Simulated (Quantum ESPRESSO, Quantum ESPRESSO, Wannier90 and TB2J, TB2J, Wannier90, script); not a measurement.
## TB2J couplings of CrIr3 against self-consistent energies

How well do couplings taken about one state of CrIr3 predict the energy of another order?

Program: Quantum ESPRESSO, Wannier90 and TB2J. Level of theory: PBE, plane waves, collinear spins. Results are calculated unless marked as measured.

Most raw output is cut from this account.

### Step 1. The starting structure

The structure is cubic, space group Pm-3m (No. 221). Conventional cell: a = 3.814 Å, b = 3.814 Å, c = 3.814 Å, α = 90.00°, β = 90.00°, γ = 90.00°. Nearest to Cr lie 12 Ir at 2.70 Å. Nearest to Ir lie 4 Cr at 2.70 Å and 8 Ir at 2.70 Å. Farther neighbours are not listed.

Coordinates:

```cif
data_structure
_symmetry_space_group_name_H-M 'Pm-3m'
_symmetry_Int_Tables_number 221
_cell_length_a 3.8141
_cell_length_b 3.8141
_cell_length_c 3.8141
_cell_angle_alpha 90.000
_cell_angle_beta 90.000
_cell_angle_gamma 90.000
_cell_volume 55.49
loop_
_atom_site_label
_atom_site_type_symbol
_atom_site_symmetry_multiplicity
_atom_site_Wyckoff_symbol
_atom_site_fract_x
_atom_site_fract_y
_atom_site_fract_z
_atom_site_occupancy
Cr1 Cr 1 a 0.00000 0.00000 0.00000 1
Ir1 Ir 3 c 0.00000 0.50000 0.50000 1
```

The cell is taken from the Materials Project. The cell comes from a database of computed structures and need not be a phase that has been made.

### Step 2. The magnetic state

Isotropic couplings come from the two spin channels of a collinear state, so this run has no spin–orbit coupling. It also sets the energy scale for the windows.

Starting order: parallel moments.

scf.in reads:

```
&control
  calculation = 'scf', prefix = 'w', outdir = './tmp', pseudo_dir = './pseudo'
/
&system
  ibrav = 0, nat = 4, ntyp = 2
  ecutwfc = 80
  occupations = 'smearing', smearing = 'fd', degauss = 0.003675
  nbnd = 55
  nspin = 2
  starting_magnetization(1) = 0.268
/
&electrons
  conv_thr = 1e-09, mixing_beta = 0.4, mixing_mode = 'plain', electron_maxstep = 100
/
CELL_PARAMETERS angstrom
 3.81413741 0.00000000 0.00000000
 0.00000000 3.81413741 0.00000000
 0.00000000 0.00000000 3.81413741
ATOMIC_SPECIES
 Cr 1.0 Cr.upf
 Ir 1.0 Ir.upf
ATOMIC_POSITIONS crystal
 Cr 0.00000000 0.00000000 0.00000000
 Ir 0.00000000 0.50000000 0.50000000
 Ir 0.50000000 0.50000000 0.00000000
 Ir 0.50000000 0.00000000 0.50000000
K_POINTS automatic
 6 6 6 0 0 0
```

On the command line:

```
$ OMP_NUM_THREADS=1 mpirun -n 4 pw.x -nk 4 -in scf.in > scf.out
```

It took 44 s on 4 MPI ranks of INTEL XEON PLATINUM 8581C at 2.10GHz (Emerald Rapids), shared host; 2.9 min of CPU time.

Read from the output:

```yaml
fermi_energy: 23.59 eV
magnetization: 1.27 μB
absolute_magnetization: 2.67 μB
```

Spin moment in the sphere by atom:

| atom | spin moment in the sphere (μB) |
| --- | --- |
| Cr1 | 1.87 |
| Ir2 | -0.21 |
| Ir3 | -0.21 |
| Ir4 | -0.21 |

The run ends ferromagnetic, in the typed pattern.

### Step 3. States on the Wannier mesh

This interface needs every point of a uniform mesh, without symmetry, and many empty states for the outer window.

nscf.in reads:

```
&control
  calculation = 'nscf', prefix = 'w', outdir = './tmp', pseudo_dir = './pseudo', verbosity = 'low'
/
&system
  ibrav = 0, nat = 4, ntyp = 2
  ecutwfc = 80
  occupations = 'smearing', smearing = 'fd', degauss = 0.003675
  nbnd = 90
  nspin = 2
  starting_magnetization(1) = 0.268
  nosym = .true., noinv = .true.
/
&electrons
  conv_thr = 1e-09, mixing_beta = 0.4, mixing_mode = 'plain', electron_maxstep = 100, diago_full_acc = .true.
/
CELL_PARAMETERS angstrom
 3.81413741 0.00000000 0.00000000
 0.00000000 3.81413741 0.00000000
 0.00000000 0.00000000 3.81413741
ATOMIC_SPECIES
 Cr 1.0 Cr.upf
 Ir 1.0 Ir.upf
ATOMIC_POSITIONS crystal
 Cr 0.00000000 0.00000000 0.00000000
 Ir 0.00000000 0.50000000 0.50000000
 Ir 0.50000000 0.50000000 0.00000000
 Ir 0.50000000 0.00000000 0.50000000
K_POINTS crystal
64
 0.0000000000 0.0000000000 0.0000000000 0.01562500
 0.0000000000 0.0000000000 0.2500000000 0.01562500
 0.0000000000 0.0000000000 0.5000000000 0.01562500
 ... (the rest of the uniform mesh)
```

On the command line:

```
$ OMP_NUM_THREADS=1 mpirun -n 4 pw.x -nk 4 -in nscf.in > nscf.out
```

Elapsed: 3.2 min, on 4 MPI ranks.

### Step 4. The interface to Wannier90, spin up

Overlaps and projections are written for Wannier90; the same call with spin_component = 'down' serves the other channel.

pw2wan.in reads:

```
&inputpp
  outdir = './tmp', prefix = 'w', seedname = 'w_up'
  write_mmn = .true., write_amn = .true., spin_component = 'up'
/
```

On the command line:

```
$ OMP_NUM_THREADS=1 mpirun -n 4 pw2wannier90.x -in pw2wan.in > pw2wannier90_up.out
```

The job ended after 20 s (4 MPI ranks; 79 s of CPU time).

### Step 5. Subspace and localisation, spin up

Wannier90 first disentangles the subspace, then fixes the gauge.

w_up.win reads:

```
num_wann = 36
num_bands = 74
exclude_bands = 1-16
dis_win_max = 69.57
dis_froz_max = 26.59
dis_num_iter = 200
dis_conv_tol = 1e-7
dis_mix_ratio = 0.8
num_iter = 100
conv_tol = 1e-6
conv_window = 4
num_print_cycles = 50
guiding_centres = true
write_hr = true
write_xyz = true
begin projections
f=0.000000,0.000000,0.000000:s;p;d
f=0.000000,0.500000,0.500000:s;p;d
f=0.500000,0.500000,0.000000:s;p;d
f=0.500000,0.000000,0.500000:s;p;d
end projections
begin unit_cell_cart
ang
 3.81413741 0.00000000 0.00000000
 0.00000000 3.81413741 0.00000000
 0.00000000 0.00000000 3.81413741
end unit_cell_cart
begin atoms_frac
Cr 0.00000000 0.00000000 0.00000000
Ir 0.00000000 0.50000000 0.50000000
Ir 0.50000000 0.50000000 0.00000000
Ir 0.50000000 0.00000000 0.50000000
end atoms_frac
mp_grid = 4 4 4
begin kpoints
 0.0000000000 0.0000000000 0.0000000000
 0.0000000000 0.0000000000 0.2500000000
 0.0000000000 0.0000000000 0.5000000000
 ... (the rest of the uniform mesh)
end kpoints
```

On the command line:

```
$ OMP_NUM_THREADS=1 mpirun -n 4 wannier90.x w_up > wannier90_up.out
```

This step gave:

| Quantity | Value |
| --- | --- |
| gauge-invariant spread | 27.15 Å² |
| diagonal spread | 6.77e-4 Å² |
| off-diagonal spread | 7.022 Å² |
| total spread | 34.17 Å² |

Interpolated by postw90 (geninterp) along a path through the zone, the model misses the run's bands near the Fermi energy by 7.6 meV r.m.s. (36 meV at most).

### Step 6. Subspace and localisation, spin down

w_dn.win is the same file as w_up.win; the overlaps are those of the other spin channel.

On the command line:

```
$ OMP_NUM_THREADS=1 mpirun -n 4 wannier90.x w_dn > wannier90_dn.out
```

Numbers from this step:

| Item | Value |
| --- | --- |
| gauge-invariant spread | 27.23 Å² |
| diagonal spread | 0.005415 Å² |
| off-diagonal spread | 7.167 Å² |
| total spread | 34.40 Å² |

Interpolated by postw90 (geninterp) along a path through the zone, the model misses the run's bands near the Fermi energy by 10 meV r.m.s. (72 meV at most).

### Step 7. Couplings by TB2J, mesh 7×7×7

TB2J builds Green's functions from the two spin models and rotates the on-site exchange splitting of each magnetic atom.

On the command line:

```
$ OMP_NUM_THREADS=1 wann2J.py --posfile POSCAR --efermi 23.5926 --kmesh 7 7 7 --elements Cr --prefix_up w_up --prefix_down w_dn --emin -11.4 --nz 60 --rcut 8 --np 1 --output_path TB2J_results > tb2j.out
```

The first shells (meV; mean, least and largest); the sums below use all pairs:

| pair | distance (Å) | pairs | mean | least | largest |
| --- | --- | --- | --- | --- | --- |
| Cr-Cr | 3.814 | 6 | 11.3 | 9.73 | 12.7 |
| Cr-Cr | 5.394 | 12 | -2.78 | -8.98 | 7.99 |
| Cr-Cr | 6.606 | 8 | 1.78 | 1.30 | 2.71 |

### Step 8. Order with parallel moments +

Each order is converged on its own, with no rigid moments, to test what the couplings predict.

order.in reads:

```
&control
  calculation = 'scf', prefix = 'w', outdir = './tmp', pseudo_dir = './pseudo'
/
&system
  ibrav = 0, nat = 4, ntyp = 2
  ecutwfc = 80
  occupations = 'smearing', smearing = 'fd', degauss = 0.003675
  nspin = 2
  starting_magnetization(1) = 0.268
/
&electrons
  conv_thr = 1e-07, mixing_beta = 0.25, mixing_mode = 'local-TF', electron_maxstep = 100
/
CELL_PARAMETERS angstrom
 3.81413741 0.00000000 0.00000000
 0.00000000 3.81413741 0.00000000
 0.00000000 0.00000000 3.81413741
ATOMIC_SPECIES
 Cr 1.0 Cr.upf
 Ir 1.0 Ir.upf
ATOMIC_POSITIONS crystal
 Cr 0.00000000 0.00000000 0.00000000
 Ir 0.00000000 0.50000000 0.50000000
 Ir 0.50000000 0.50000000 0.00000000
 Ir 0.50000000 0.00000000 0.50000000
K_POINTS automatic
 8 8 8 0 0 0
```

On the command line:

```
$ OMP_NUM_THREADS=1 mpirun -n 4 pw.x -nk 4 -in order.in > order.out
```

It took 44 s on 4 MPI ranks; 2.9 min of CPU time.

The typed signs were kept, and the largest moment is 1.88 μB.

### Step 9. Order antiferro q=(0,0,1/2) +−

The next order is run with the same settings on a mesh of roughly like spacing.

order.in reads:

```
&control
  calculation = 'scf', prefix = 'w', outdir = './tmp', pseudo_dir = './pseudo'
/
&system
  ibrav = 0, nat = 8, ntyp = 3
  ecutwfc = 80
  occupations = 'smearing', smearing = 'fd', degauss = 0.003675
  nspin = 2
  starting_magnetization(1) = 0.268
  starting_magnetization(2) = -0.268
/
&electrons
  conv_thr = 1e-07, mixing_beta = 0.25, mixing_mode = 'local-TF', electron_maxstep = 100
/
CELL_PARAMETERS angstrom
 3.81413741 0.00000000 0.00000000
 0.00000000 3.81413741 0.00000000
 0.00000000 0.00000000 7.62827483
ATOMIC_SPECIES
 Cr1 1.0 Cr.upf
 Cr2 1.0 Cr.upf
 Ir 1.0 Ir.upf
ATOMIC_POSITIONS crystal
 Cr1 0.00000000 0.00000000 0.00000000
 Cr2 0.00000000 0.00000000 0.50000000
 Ir 0.00000000 0.50000000 0.25000000
 Ir 0.00000000 0.50000000 0.75000000
 Ir 0.50000000 0.50000000 0.00000000
 Ir 0.50000000 0.50000000 0.50000000
 Ir 0.50000000 0.00000000 0.25000000
 Ir 0.50000000 0.00000000 0.75000000
K_POINTS automatic
 8 8 4 0 0 0
```

Elapsed: 6.5 min, on 4 MPI ranks; 26 min of CPU time.

The typed signs were kept, and the largest moment is 1.57 μB.

### Step 10. Order antiferro q=(1/2,1/2,1/2) +−

This run holds the same structure in another cell (a 3.814 → 7.628 Å, b 3.814 → 5.394 Å, c 7.628 → 5.394 Å, α 90.0 → 60.0°, β 90.0 → 45.0°, γ 90.0 → 45.0°).

order.in reads:

```
&control
  calculation = 'scf', prefix = 'w', outdir = './tmp', pseudo_dir = './pseudo'
/
&system
  ibrav = 0, nat = 8, ntyp = 3
  ecutwfc = 80
  occupations = 'smearing', smearing = 'fd', degauss = 0.003675
  nspin = 2
  starting_magnetization(1) = 0.268
  starting_magnetization(2) = -0.268
/
&electrons
  conv_thr = 1e-07, mixing_beta = 0.25, mixing_mode = 'local-TF', electron_maxstep = 100
/
CELL_PARAMETERS angstrom
 7.62827483 0.00000000 0.00000000
 3.81413741 3.81413741 0.00000000
 3.81413741 0.00000000 3.81413741
ATOMIC_SPECIES
 Cr1 1.0 Cr.upf
 Cr2 1.0 Cr.upf
 Ir 1.0 Ir.upf
ATOMIC_POSITIONS crystal
 Cr1 0.00000000 0.00000000 0.00000000
 Cr2 0.50000000 0.00000000 0.00000000
 Ir 0.50000000 0.50000000 0.50000000
 Ir 0.00000000 0.50000000 0.50000000
 Ir 0.00000000 0.50000000 0.00000000
 Ir 0.50000000 0.50000000 0.00000000
 Ir 0.00000000 0.00000000 0.50000000
 Ir 0.50000000 0.00000000 0.50000000
K_POINTS automatic
 8 8 8 0 0 0
```

Run time: 4.1 min. Hardware: 4 MPI ranks.

The typed signs were kept, and the largest moment is 1.93 μB.

### Step 11. Prediction against energy

With E = −Σ J e·e over ordered pairs, the couplings give each order's energy by summing J times the product of the signs. Wavevectors q are fractions of the reciprocal vectors of the primitive cell. Both columns are counted from the first order, in meV a magnetic atom.

| order | largest moment (μB) | self-consistent | from the couplings |
| --- | --- | --- | --- |
| ferro + | 1.88 | 0.0 | 0.0 |
| antiferro q=(0,0,1/2) +− | 1.57 | 131.2 | -9.1 |
| antiferro q=(1/2,1/2,1/2) +− | 1.93 | 72.9 | 164.2 |

### Step 12. Results

```
energy of antiferro q=(0,0,1/2) +− above the first order     : 131.2 meV self-consistent, -9.1 meV from the couplings
energy of antiferro q=(1/2,1/2,1/2) +− above the first order : 72.9 meV self-consistent, 164.2 meV from the couplings
```

**Reading.** For antiferro q=(0,0,1/2) +− the couplings predict -9.1 meV and the self-consistent runs give 131.2 meV, the opposite sign. The moment changes from 1.88 to 1.57 μB, so the two orders aren't linked by a rigid rotation alone. For antiferro q=(1/2,1/2,1/2) +− the couplings predict 164.2 meV and the self-consistent runs give 72.9 meV, a ratio of 2.25. Of the orders run, ferro + lies lowest, which the couplings don't find. The couplings were taken on one mesh alone. Bonds that symmetry makes equal differ by up to 134 % of the largest coupling, so the Wannier model or TB2J's handling of it breaks the symmetry, and the couplings are unreliable; the predicted energies can change with the choice among symmetry-equal directions of an order. The couplings reach to 7.6 Å, describe small rotations about one state, and rest on the on-site splitting alone; TB2J also has known faults with misplaced Wannier centres. Other orders than these were not tried. The cell comes from a database of computed structures and need not be a phase that has been made.

[Logs and program files are shortened in this print: banners, set-up blocks, solver, clock and traceback lines can be left out without a mark of their own.]

[Logs are printed without paths, hosts, clocks, repeated set-up lines and the standing remarks that a program may print on its own settings, such as how far it seeks lower states.]

[Hosts, paths, dates, database ids (printed as entryN), source tags and the programs' standing remarks are cut or masked in the printed files.]

[Where a cell is said to come from a database of computed structures, the database is the Materials Project.]

[Lattice constants of own cells that a recipe calls measured were typed without a cited source.]

[This study's Quantum ESPRESSO runs used version 7.5.]
